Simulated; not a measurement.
# V_O in CaO (Fm-3m), charge +2

Wanted: the geometry of V_O at charge +2 in CaO (Fm-3m), and the states that it brings. We take a cell of 24 host atoms with 1 O taken out.

Calculated with an electronic-structure code; plane-wave PAW DFT, r2SCAN; relaxation and single points of a defect supercell at fixed charge in a uniform background.

## Step 1: The structure

The cell holds 23 atoms: 12 Ca and 11 O. Its edges and angles: a = 6.782 Å, b = 6.782 Å, c = 10.173 Å, α = 60.0°, β = 60.0°, γ = 60.0°. It derives from CaO (space group Fm-3m). Nearest the centre at fractional (0.750, 0.250, 0.500): Ca5 at 2.40 Å, Ca20 at 2.40 Å, Ca22 at 2.40 Å, Ca9 at 2.40 Å, Ca16 at 2.40 Å, Ca3 at 2.40 Å, O10 at 3.39 Å, O14 at 3.39 Å. The cell carries charge +2.

The host's dielectric constants go in as inputs: 3.85 for the electrons alone, 16.67 with the ions, computed on the host (DFPT, PBEsol, on the r2SCAN cell), and a cell off the functional's own equilibrium shifts the ionic part.

The cell's shortest repeat is 6.8 Å.

## Step 2: Relaxing the atoms, r2SCAN

Random displacements of about 0.05 Å break the site symmetry at the start, so that the relaxation can reach a distorted minimum if there is one. Forces are taken at one point at (¼, ¼, ¼). The cell holds 2 electrons fewer than the neutral one, with a uniform background that keeps it neutral on the whole.

Input file qp2.relax/input.yaml:

```yaml
crystal:
  lattice:
    - [0.0, 4.79538477, 4.79538477]
    - [4.79538477, 0.0, 4.79538477]
    - [7.19307716, 7.19307716, 0.0]
  atoms:
    - { symbol: Ca, position: [0.0, 0.0, 0.0] }
    - { symbol: O, position: [0.25, 0.25, 0.16666667] }
    - { symbol: Ca, position: [0.0, 0.0, 0.33333333] }
    - { symbol: O, position: [0.25, 0.25, 0.5] }
    - { symbol: Ca, position: [0.0, 0.0, 0.66666667] }
    - { symbol: O, position: [0.25, 0.25, 0.83333333] }
    - { symbol: Ca, position: [0.0, 0.5, 0.0] }
    - { symbol: O, position: [0.25, 0.75, 0.16666667] }
    - { symbol: Ca, position: [0.0, 0.5, 0.33333333] }
    - { symbol: O, position: [0.25, 0.75, 0.5] }
    - { symbol: Ca, position: [0.0, 0.5, 0.66666667] }
    - { symbol: O, position: [0.25, 0.75, 0.83333333] }
    - { symbol: Ca, position: [0.5, 0.0, 0.0] }
    - { symbol: O, position: [0.75, 0.25, 0.16666667] }
    - { symbol: Ca, position: [0.5, 0.0, 0.33333333] }
    - { symbol: Ca, position: [0.5, 0.0, 0.66666667] }
    - { symbol: O, position: [0.75, 0.25, 0.83333333] }
    - { symbol: Ca, position: [0.5, 0.5, 0.0] }
    - { symbol: O, position: [0.75, 0.75, 0.16666667] }
    - { symbol: Ca, position: [0.5, 0.5, 0.33333333] }
    - { symbol: O, position: [0.75, 0.75, 0.5] }
    - { symbol: Ca, position: [0.5, 0.5, 0.66666667] }
    - { symbol: O, position: [0.75, 0.75, 0.83333333] }
  host:
    repeats: [2, 2, 3]
    atoms:
      - { symbol: Ca, position: [0.0, 0.0, 0.0] }
      - { symbol: O, position: [0.5, 0.5, 0.5] }
total_charge: 2
basis:
  ecutwfc: 500
  xc_grid: 2
hamiltonian:
  xc: r2scan
  pseudopotentials: { kind: paw, paw: { folder: soft_1 } }
kpoints:
  mp_grid: { grid: [1, 1, 1], shift: [0.25, 0.25, 0.25] }
scf:
  occupations: { method: fixed }
  max_iter: 100
output:
  forces: true
  charged_corrections:
    epsilon: 3.85
    static_epsilon: 16.67
    defect_position: [0.75, 0.25, 0.5]
relax:
  f_tol: 0.02
  max_steps: 80
  random_displacement: { amplitude: 0.05, seed: 9029 }
checkpoint:
  write: "../qp2.relax.run"
  compress: false
  write_wavefunctions: true
  write_every: 100000
```

Run with:

```sh
dft run input.yaml --threads 4 --pin off --max-ram 7536MiB --backend cpu --events-out ev --progress --plain --runs-dir out
```

Numbers of over 12 decimals in the logs are rounded to 6 here.

Output:

```text
[... repeated set-up lines and file paths are left out, and long positions are rounded to six places ...]
Engine: dft, aarch64-unknown-linux-gnu
Pseudopotentials: kind: paw
Pseudopotential: Ca, paw, valence charge 10, recommended cutoff 500 eV (meta_gga), soft_1/Ca.paw
Pseudopotential: O, paw, valence charge 6, recommended cutoff 500 eV (meta_gga), soft_1/O.paw
Functional definition: r2SCAN
  parameter k0 = 0.174
  parameter k1 = 0.065
  parameter a1 = 4.9479
  exchange = r2scan_x(k0 = k0, k1 = k1, a1 = a1)
  correlation = r2scan_c
Crystal: 23 atoms, lattice volume = 330.820 Å³
Basis set: ecut = 500 eV, 8407 PW (Γ), exchange–correlation on 100×100×150 points (8 copies of the dense FFT grid, shifted against one another)
Bands: 115, of which v1, the nominal top of the filled ones, is band 92 counted from 1 (91 counted from 0)
Symmetry: 1 space group operations
k-points: 1
Non-local potential: Ca, projectors of the file, l = 0: 3, l = 1: 2, l = 2: 2
Non-local potential: O, projectors of the file, l = 0: 2, l = 1: 2, l = 2: 1
PAW form: soft (Blöchl's): semilocal exchange-correlation on the pseudo side does not see the compensation charge
PAW frozen core: Ca, regenerated for the run's functional (the file was generated under x = pbe(κ = 0.804, μ = 0.219515), c = pbe(β = 0.066725))
PAW frozen core: O, regenerated for the run's functional (the file was generated under x = pbe(κ = 0.804, μ = 0.219515), c = pbe(β = 0.066725))
PAW one-centre angular grid: Ca, 302 points (default); XC on 160 Gauss nodes
PAW one-centre angular grid: O, 302 points (default); XC on 160 Gauss nodes
Initial density: superposition of atomic densities (chi_scale 0.1, normalization cell, long waves kept (reshape's long-wave potential 0.39 eV rms))
Initial wavefunctions: pseudopotential atomic-orbital guess
Functional: x = r2scan, c = r2scan; τ floored in thin density (d = 2e-4 eV/Å³)
SCF iter   1: F=—  HF=-28177.574283 eV  |F-HF|=—  |Δ(HF+E_count)|=         —  Δρ=8.55e-2  dr2=2.36e1  dr2_τ=5.70e-1  ethr=3.10e-3  ⟨swp⟩=5.0  Hψ=363  notcnv=0  defer=21
preconditioner: auto → Resta (q_TF=auto, 2.474 Å⁻¹)  ε∞=3.0  [insulator: Δε(μ)=1.129 eV  Ē_g=18.073 eV  n_scr=84 (ndim 8)  ℏωp=25.8 eV  f_vac=0.000  ε∞_Penn≈3.0]
SCF iter   2: F=—  HF=-28173.992655 eV  |F-HF|=—  |Δ(HF+E_count)|=    3.58e0  Δρ=3.99e-2  dr2=7.13e0  dr2_τ=6.66e-1  ethr=3.10e-3  ⟨swp⟩=3.0  Hψ=227  notcnv=0  defer=21
SCF iter   3: F=—  HF=-28173.311345 eV  |F-HF|=—  |Δ(HF+E_count)|=   6.81e-1  Δρ=2.03e-2  dr2=1.43e0  dr2_τ=1.42e-1  ethr=3.10e-3  ⟨swp⟩=2.0  Hψ=170  notcnv=0  defer=18
SCF iter   4: F=—  HF=-28173.668783 eV  |F-HF|=—  |Δ(HF+E_count)|=   3.57e-1  Δρ=6.91e-3  dr2=1.32e-1  dr2_τ=1.31e-2  ethr=7.79e-4  ⟨swp⟩=4.0  Hψ=199  notcnv=0  defer=21
SCF iter   5: F=—  HF=-28173.702915 eV  |F-HF|=—  |Δ(HF+E_count)|=   3.41e-2  Δρ=5.10e-3  dr2=8.11e-2  dr2_τ=9.38e-3  ethr=7.18e-5  ⟨swp⟩=3.0  Hψ=145  notcnv=0  defer=21
SCF iter   6: F=—  HF=-28173.689953 eV  |F-HF|=—  |Δ(HF+E_count)|=   1.30e-2  Δρ=8.37e-4  dr2=2.22e-3  dr2_τ=2.23e-4  ethr=4.41e-5  ⟨swp⟩=2.0  Hψ=165  notcnv=0  defer=21
SCF iter   7: F=—  HF=-28173.691504 eV  |F-HF|=—  |Δ(HF+E_count)|=   1.55e-3  Δρ=6.29e-4  dr2=1.19e-3  dr2_τ=1.19e-4  ethr=1.21e-6  ⟨swp⟩=3.0  Hψ=193  notcnv=0  defer=21
SCF iter   8: F=—  HF=-28173.691418 eV  |F-HF|=—  |Δ(HF+E_count)|=   8.53e-5  Δρ=1.76e-4  dr2=1.09e-4  dr2_τ=9.94e-6  ethr=6.49e-7  ⟨swp⟩=2.0  Hψ=144  notcnv=0  defer=21
SCF iter   9: F=—  HF=-28173.691435 eV  |F-HF|=—  |Δ(HF+E_count)|=   1.65e-5  Δρ=5.55e-5  dr2=1.31e-5  dr2_τ=8.33e-7  ethr=5.93e-8  ⟨swp⟩=2.0  Hψ=180  notcnv=0  defer=21
SCF iter  10: F=—  HF=-28173.691441 eV  |F-HF|=—  |Δ(HF+E_count)|=   5.87e-6  Δρ=6.13e-5  dr2=1.11e-5  dr2_τ=1.08e-6  ethr=5.43e-9  ⟨swp⟩=4.0  Hψ=336  notcnv=0
SCF iter  11: F=-28173.691439 eV  HF=-28173.691440 eV  |F-HF|=2.91e-7  |Δ(HF+E_count)|=   1.32e-6  Δρ=1.88e-5  dr2=9.77e-7  dr2_τ=1.27e-7  ethr=5.43e-9  ⟨swp⟩=4.0  Hψ=275  notcnv=0
SCF 1 converged in 11 iterations: F = -28173.691439 eV  dr2 = 9.77e-7
  greatest PAW one-centre occupation: 0.995 electrons in one spin orbital (limit 2), on the Ca atom at site 10 (counted from 0), in its partial waves of l = 0
relax step   1: F+E_penalty+E_count = -28173.69143925 eV  Δ(F+E_penalty+E_count) = +0.000e0 eV  max|allowed force component| = 2.747e0 eV/Å  Δτ_max = 0.0000 Å  (11 SCF iters, dr2 threshold 1.00e-5 eV, accepted)
[... the SCF cycles and remarks between the steps are left out from here to the last step ...]
relax step   2: F+E_penalty+E_count = -28175.31958767 eV  Δ(F+E_penalty+E_count) = -1.628e0 eV  max|allowed force component| = 5.152e-1 eV/Å  Δτ_max = 0.1949 Å  (7 SCF iters, dr2 threshold 1.00e-4 eV, accepted)
relax step   3: F+E_penalty+E_count = -28175.43824267 eV  Δ(F+E_penalty+E_count) = -1.187e-1 eV  max|allowed force component| = 4.314e-2 eV/Å  Δτ_max = 0.0683 Å  (6 SCF iters, dr2 threshold 1.66e-5 eV, accepted)
relax step   4: F+E_penalty+E_count = -28175.43934505 eV  Δ(F+E_penalty+E_count) = -1.102e-3 eV  max|allowed force component| = 2.833e-2 eV/Å  Δτ_max = 0.0101 Å  (6 SCF iters, accepted)
SCF iter   1: F=—  HF=-28175.438208 eV  |F-HF|=—  |Δ(HF+E_count)|=         —  Δρ=4.15e-4  dr2=5.16e-4  dr2_τ=5.45e-3  ethr=1.95e-6  ⟨swp⟩=5.0  Hψ=277  notcnv=0  defer=21
SCF iter   2: F=—  HF=-28175.439560 eV  |F-HF|=—  |Δ(HF+E_count)|=   1.35e-3  Δρ=1.94e-4  dr2=1.10e-4  dr2_τ=1.18e-5  ethr=2.80e-7  ⟨swp⟩=2.0  Hψ=217  notcnv=0  defer=21
SCF iter   3: F=—  HF=-28175.439547 eV  |F-HF|=—  |Δ(HF+E_count)|=   1.31e-5  Δρ=7.18e-5  dr2=1.18e-5  dr2_τ=2.19e-6  ethr=5.98e-8  ⟨swp⟩=2.0  Hψ=176  notcnv=0  defer=21
SCF iter   4: F=—  HF=-28175.439613 eV  |F-HF|=—  |Δ(HF+E_count)|=   6.67e-5  Δρ=2.88e-5  dr2=1.83e-6  dr2_τ=3.34e-7  ethr=6.43e-9  ⟨swp⟩=2.0  Hψ=142  notcnv=0  defer=17
SCF iter   5: F=—  HF=-28175.439614 eV  |F-HF|=—  |Δ(HF+E_count)|=   1.03e-6  Δρ=6.23e-6  dr2=1.65e-7  dr2_τ=2.12e-8  ethr=9.93e-10  ⟨swp⟩=2.0  Hψ=190  notcnv=0  defer=17
SCF iter   6: F=-28175.439615 eV  HF=-28175.439615 eV  |F-HF|=3.02e-9  |Δ(HF+E_count)|=   1.83e-8  Δρ=2.31e-6  dr2=1.45e-8  dr2_τ=1.28e-9  ethr=5.43e-11  ⟨swp⟩=4.0  Hψ=305  notcnv=0
SCF 5 converged in 6 iterations: F = -28175.439615 eV  dr2 = 1.45e-8
relax step   5: F+E_penalty+E_count = -28175.43961450 eV  Δ(F+E_penalty+E_count) = -2.695e-4 eV  max|allowed force component| = 5.035e-3 eV/Å  Δτ_max = 0.0049 Å  (6 SCF iters, accepted)
NSCF: frozen V_eff on 1 k-points
the band table was solved once a step of the walk had ended and its energy, with any forces and stress, was formed, with the checks that follow a solve (630 applications of the Hamiltonian). They found nothing against the state; [...]
iter 1 solved again at ethr=7.88e-12 eV; its pass at ethr=3.10e-3 eV (dr2=1.45e-8 eV) is discarded
SCF iter   1: F=—  HF=-28175.439615 eV  |F-HF|=—  |Δ(HF+E_count)|=         —  Δρ=2.31e-6  dr2=1.45e-8  dr2_τ=1.28e-9  ethr=7.88e-12  ⟨swp⟩=1.0  Hψ=322  notcnv=0
SCF iter   2: F=-28175.439615 eV  HF=-28175.439615 eV  |F-HF|=2.78e-9  |Δ(HF+E_count)|=   4.04e-9  Δρ=1.21e-6  dr2=4.32e-9  dr2_τ=4.71e-10  ethr=7.88e-12  ⟨swp⟩=3.0  Hψ=254  notcnv=0
SCF 6 converged in 2 iterations: F = -28175.439615 eV  dr2 = 4.32e-9
NSCF: frozen V_eff on 1 k-points
the band table was solved once a step of the walk had ended and its energy, with any forces and stress, was formed, with the checks that follow a solve (461 applications of the Hamiltonian). They found nothing against the state; [...]
SCF converged after 2 iterations
Free energy (F): -28175.439615 eV
Harris-Foulkes:  -28175.439615 eV  (|F-HF|=2.78e-9)
Internal energy: -28175.439615 eV  (E = F + TS)
E sigma→0 (E₀):  -28175.439615 eV
Fermi energy:    7.331104 eV
--- Per-component energies (eV) ---
  E_band       = -1380.140025
  E_kinetic    = 4928.196631
  E_local      = -11079.780044  (includes V_loc(G=0)·N_el)
  E_nonlocal   = 1639.927191
  E_hartree    = 3774.747480
  E_xc         = -2313.876988
  E_vxc        = -3294.218272  (∫ρ·V_xc dr)
  E_paw        = -12262.284265  (= ΣΔE_a)
  E_vpaw       = -1326.449605  (= ΣTr[D̂ρ^β])
  E_aug_tail   = 0.002915  (compensation charges beyond the density's cutoff)
  E_vtau       = 202.686948  (kinetic-family band-sum trace: ∫τ·v_τ [+ j·A + Jᵃ·Aᵃ] dr)
  E_ewald      = -12859.373196
  E_core_change = -2.999339  (= ΣΔE_core)
  E_smearing   = -0.000000  (= −TS)
  E_closure    = -0.000000  (closes the sum)
  E_deformation_potential = 38.041980  (in the stress; not in F)
  Σ components = -28175.439615   (vs F -28175.439615, Δ=0.00e0)
--- Forces (eV/Å), atoms counted from 1 ---
  atom   1  Ca    -0.00226366     0.00157707     0.00064457
  atom   2  O     -0.00126871     0.00104769    -0.00131736
  atom   3  Ca    -0.00413614    -0.00360587     0.00147849
  atom   4  O     -0.00014995     0.00035029     0.00044945
  atom   5  Ca     0.00400154     0.00526322    -0.00141683
  atom   6  O      0.00177770    -0.00104345     0.00156709
  atom   7  Ca    -0.00016553     0.00033228    -0.00032119
  atom   8  O      0.00028237     0.00042420     0.00037769
  atom   9  Ca     0.00070036    -0.00000532     0.00030111
  atom  10  O      0.00019507     0.00057671    -0.00023208
  atom  11  Ca     0.00179466     0.00164127    -0.00004169
  atom  12  O      0.00085090    -0.00048385    -0.00073775
  atom  13  Ca     0.00048159    -0.00038977     0.00042172
  atom  14  O     -0.00157025    -0.00154653     0.00126673
  atom  15  Ca    -0.00048559     0.00036654    -0.00028141
  atom  16  Ca    -0.00036434    -0.00034392     0.00069355
  atom  17  O      0.00163904     0.00238779    -0.00073403
  atom  18  Ca     0.00148901    -0.00177606    -0.00001328
  atom  19  O      0.00125704    -0.00059127    -0.00169489
  atom  20  Ca    -0.00329042    -0.00374919     0.00091551
  atom  21  O     -0.00033053     0.00011297     0.00035427
  atom  22  Ca     0.00530822     0.00384481    -0.00091061
  atom  23  O     -0.00131557     0.00096080     0.00295751
  max |Σ_I F_I| component: 5.35e-3 eV/Å
--- Charged-cell corrections in eV (Makov–Payne, q = +2.000 e, ε = 16.670) ---
  F (periodic)     = -28175.439615  (uncorrected; the corrections below are reported, never added to it)
  E_corr1          = +0.696225  (monopole, q²α_M/2εL)
  F Makov-Payne    = -28174.743389  (F + E_corr1; no measured alignment; for a localised charge, not one spread in a band: unchecked)
  no potential alignment in this run, which stands beside a crystal: run the host's input off dft write-host-input, and read the two finished runs by dft place-levels (neither reads a slab, a wire or a sheet, whose cell leaves a vacuum)
--- Band table (eV) ---
  k-point 0: bands = ["-31.8365", "-31.8187", "-31.7724", "-31.7704", [... 107 left out ...] "15.2891", "15.5108", "15.6105", "15.6482"]
--- Relaxed structure (5 steps of the walk, 5 accepted, 0 SCFs on fresh bases) ---
  F+E_penalty+E_count = -28175.43961450 eV   max|allowed force component| = 5.035e-3 eV/Å
  atoms:
    - { symbol: Ca, position: [-0.006029, 0.005335, 0.000952] }
    - { symbol: O, position: [0.241199, 0.249897, 0.173362] }
    - { symbol: Ca, position: [0.017815, -0.015507, 0.320919] }
    - { symbol: O, position: [0.249736, 0.249540, 0.500972] }
    - { symbol: Ca, position: [0.014811, -0.018533, 0.680988] }
    - { symbol: O, position: [0.258347, 0.249164, 0.828563] }
    - { symbol: Ca, position: [-0.004203, 0.495568, 0.006433] }
    - { symbol: O, position: [0.250629, 0.750409, 0.164075] }
    - { symbol: Ca, position: [0.015098, 0.514866, 0.321599] }
    - { symbol: O, position: [0.249756, 0.749545, 0.500950] }
    - { symbol: Ca, position: [0.001279, 0.501030, 0.665546] }
    - { symbol: O, position: [0.248919, 0.748656, 0.837815] }
    - { symbol: Ca, position: [0.503764, 0.003517, -0.004528] }
    - { symbol: O, position: [0.750031, 0.249808, 0.174052] }
    - { symbol: Ca, position: [0.498234, -0.001961, 0.336385] }
    - { symbol: Ca, position: [0.484433, -0.015817, 0.680326] }
    - { symbol: O, position: [0.749490, 0.249269, 0.827843] }
    - { symbol: Ca, position: [0.505559, 0.493760, 0.000943] }
    - { symbol: O, position: [0.750120, 0.741006, 0.173338] }
    - { symbol: Ca, position: [0.484728, 0.517607, 0.320905] }
    - { symbol: O, position: [0.749752, 0.749534, 0.500977] }
    - { symbol: Ca, position: [0.481711, 0.514566, 0.680983] }
    - { symbol: O, position: [0.749398, 0.758059, 0.828601] }
```

Run time: 20 s. Hardware: 4 threads of Arm Neoverse V1, shared host; peak memory 0.63 GiB; 74 s of CPU time.

The steps of the relaxation:

| step | energy less that of the first step (eV) | largest force component (eV/Å) |
| --- | --- | --- |
| 1 | 0.0000 | 2.7471 |
| 2 | -1.6281 | 0.5152 |
| 3 | -1.7468 | 0.0431 |
| 4 | -1.7479 | 0.0283 |
| 5 | -1.7482 | 0.0050 |

The atoms that moved most (Å, from the sites as typed, ahead of the random displacement, the mean shift of all atoms taken out):

| atom | dx | dy | dz | length |
| --- | --- | --- | --- | --- |
| Ca20 | -0.010 | -0.168 | 0.015 | 0.169 |
| Ca3 | -0.168 | -0.010 | 0.014 | 0.169 |
| Ca5 | 0.009 | 0.168 | -0.014 | 0.169 |
| Ca22 | 0.168 | 0.010 | -0.014 | 0.169 |
| Ca16 | 0.018 | 0.018 | -0.147 | 0.149 |
| Ca9 | -0.018 | -0.018 | 0.147 | 0.149 |
| O17 | -0.048 | -0.048 | -0.003 | 0.067 |
| O14 | 0.048 | 0.048 | 0.003 | 0.067 |

Final coordinates:

```xyz
23
Lattice="0.0000 4.7954 4.7954 4.7954 0.0000 4.7954 7.1931 7.1931 0.0000" Properties=species:S:1:pos:R:3 pbc="T T T"
Ca    0.0324   -0.0221   -0.0033
O     2.4454    2.4036    2.3550
Ca    2.2340    2.3938    0.0111
O     4.8002    4.8011    2.3942
Ca    4.8095    4.9694   -0.0178
O     7.1548    7.1988    2.4337
Ca    2.4227    0.0261    2.3563
O     4.7787    2.3821    4.8004
Ca    4.7823    2.3857    2.5414
O     7.1977    4.8010    4.7920
Ca    7.1900    4.7935    2.4088
O     9.6166    7.2201    4.7838
Ca   -0.0157    2.3832    2.4326
O     2.4499    4.8487    4.7946
Ca    2.4102    4.8089    2.3798
Ca    4.8178    7.2167    2.2472
O     7.1501    9.5488    4.7894
Ca    2.3746    2.4311    4.7921
O     4.8002    4.8439    7.1505
Ca    4.7904    4.6327    4.8066
O     7.1979    7.1989    7.1897
Ca    7.3659    7.2084    4.7775
O     9.5954    9.5538    7.2288
```

The largest force component ends at 0.0050 eV/Å, within the tolerance of 0.02 eV/Å. The energy fell by 1.75 eV, counted from the randomly displaced start.

Neighbours of the ideal centre at the end:

| atom | distance (Å) |
| --- | --- |
| Ca9 | 2.541 |
| Ca16 | 2.548 |
| Ca20 | 2.560 |
| Ca3 | 2.561 |
| Ca22 | 2.571 |
| Ca5 | 2.572 |
| O14 | 3.316 |
| O19 | 3.326 |
| O2 | 3.327 |
| O17 | 3.331 |
| O6 | 3.338 |
| O23 | 3.339 |

[end of part 1 of 2]

[Logs are printed without paths, hosts, clocks, repeated set-up lines and the standing remarks that a program may print on its own settings, such as how far it seeks lower states.]

[Hosts, paths, dates, database ids (printed as entryN), source tags and the programs' standing remarks are cut or masked in the printed files.]

[A defect's name tells the site on which it was built; relaxed atoms can leave that site.]

[For some hosts the program warned that the k-mesh of the response run may be too coarse for force constants and the static dielectric constant; such warnings are not shown here.]
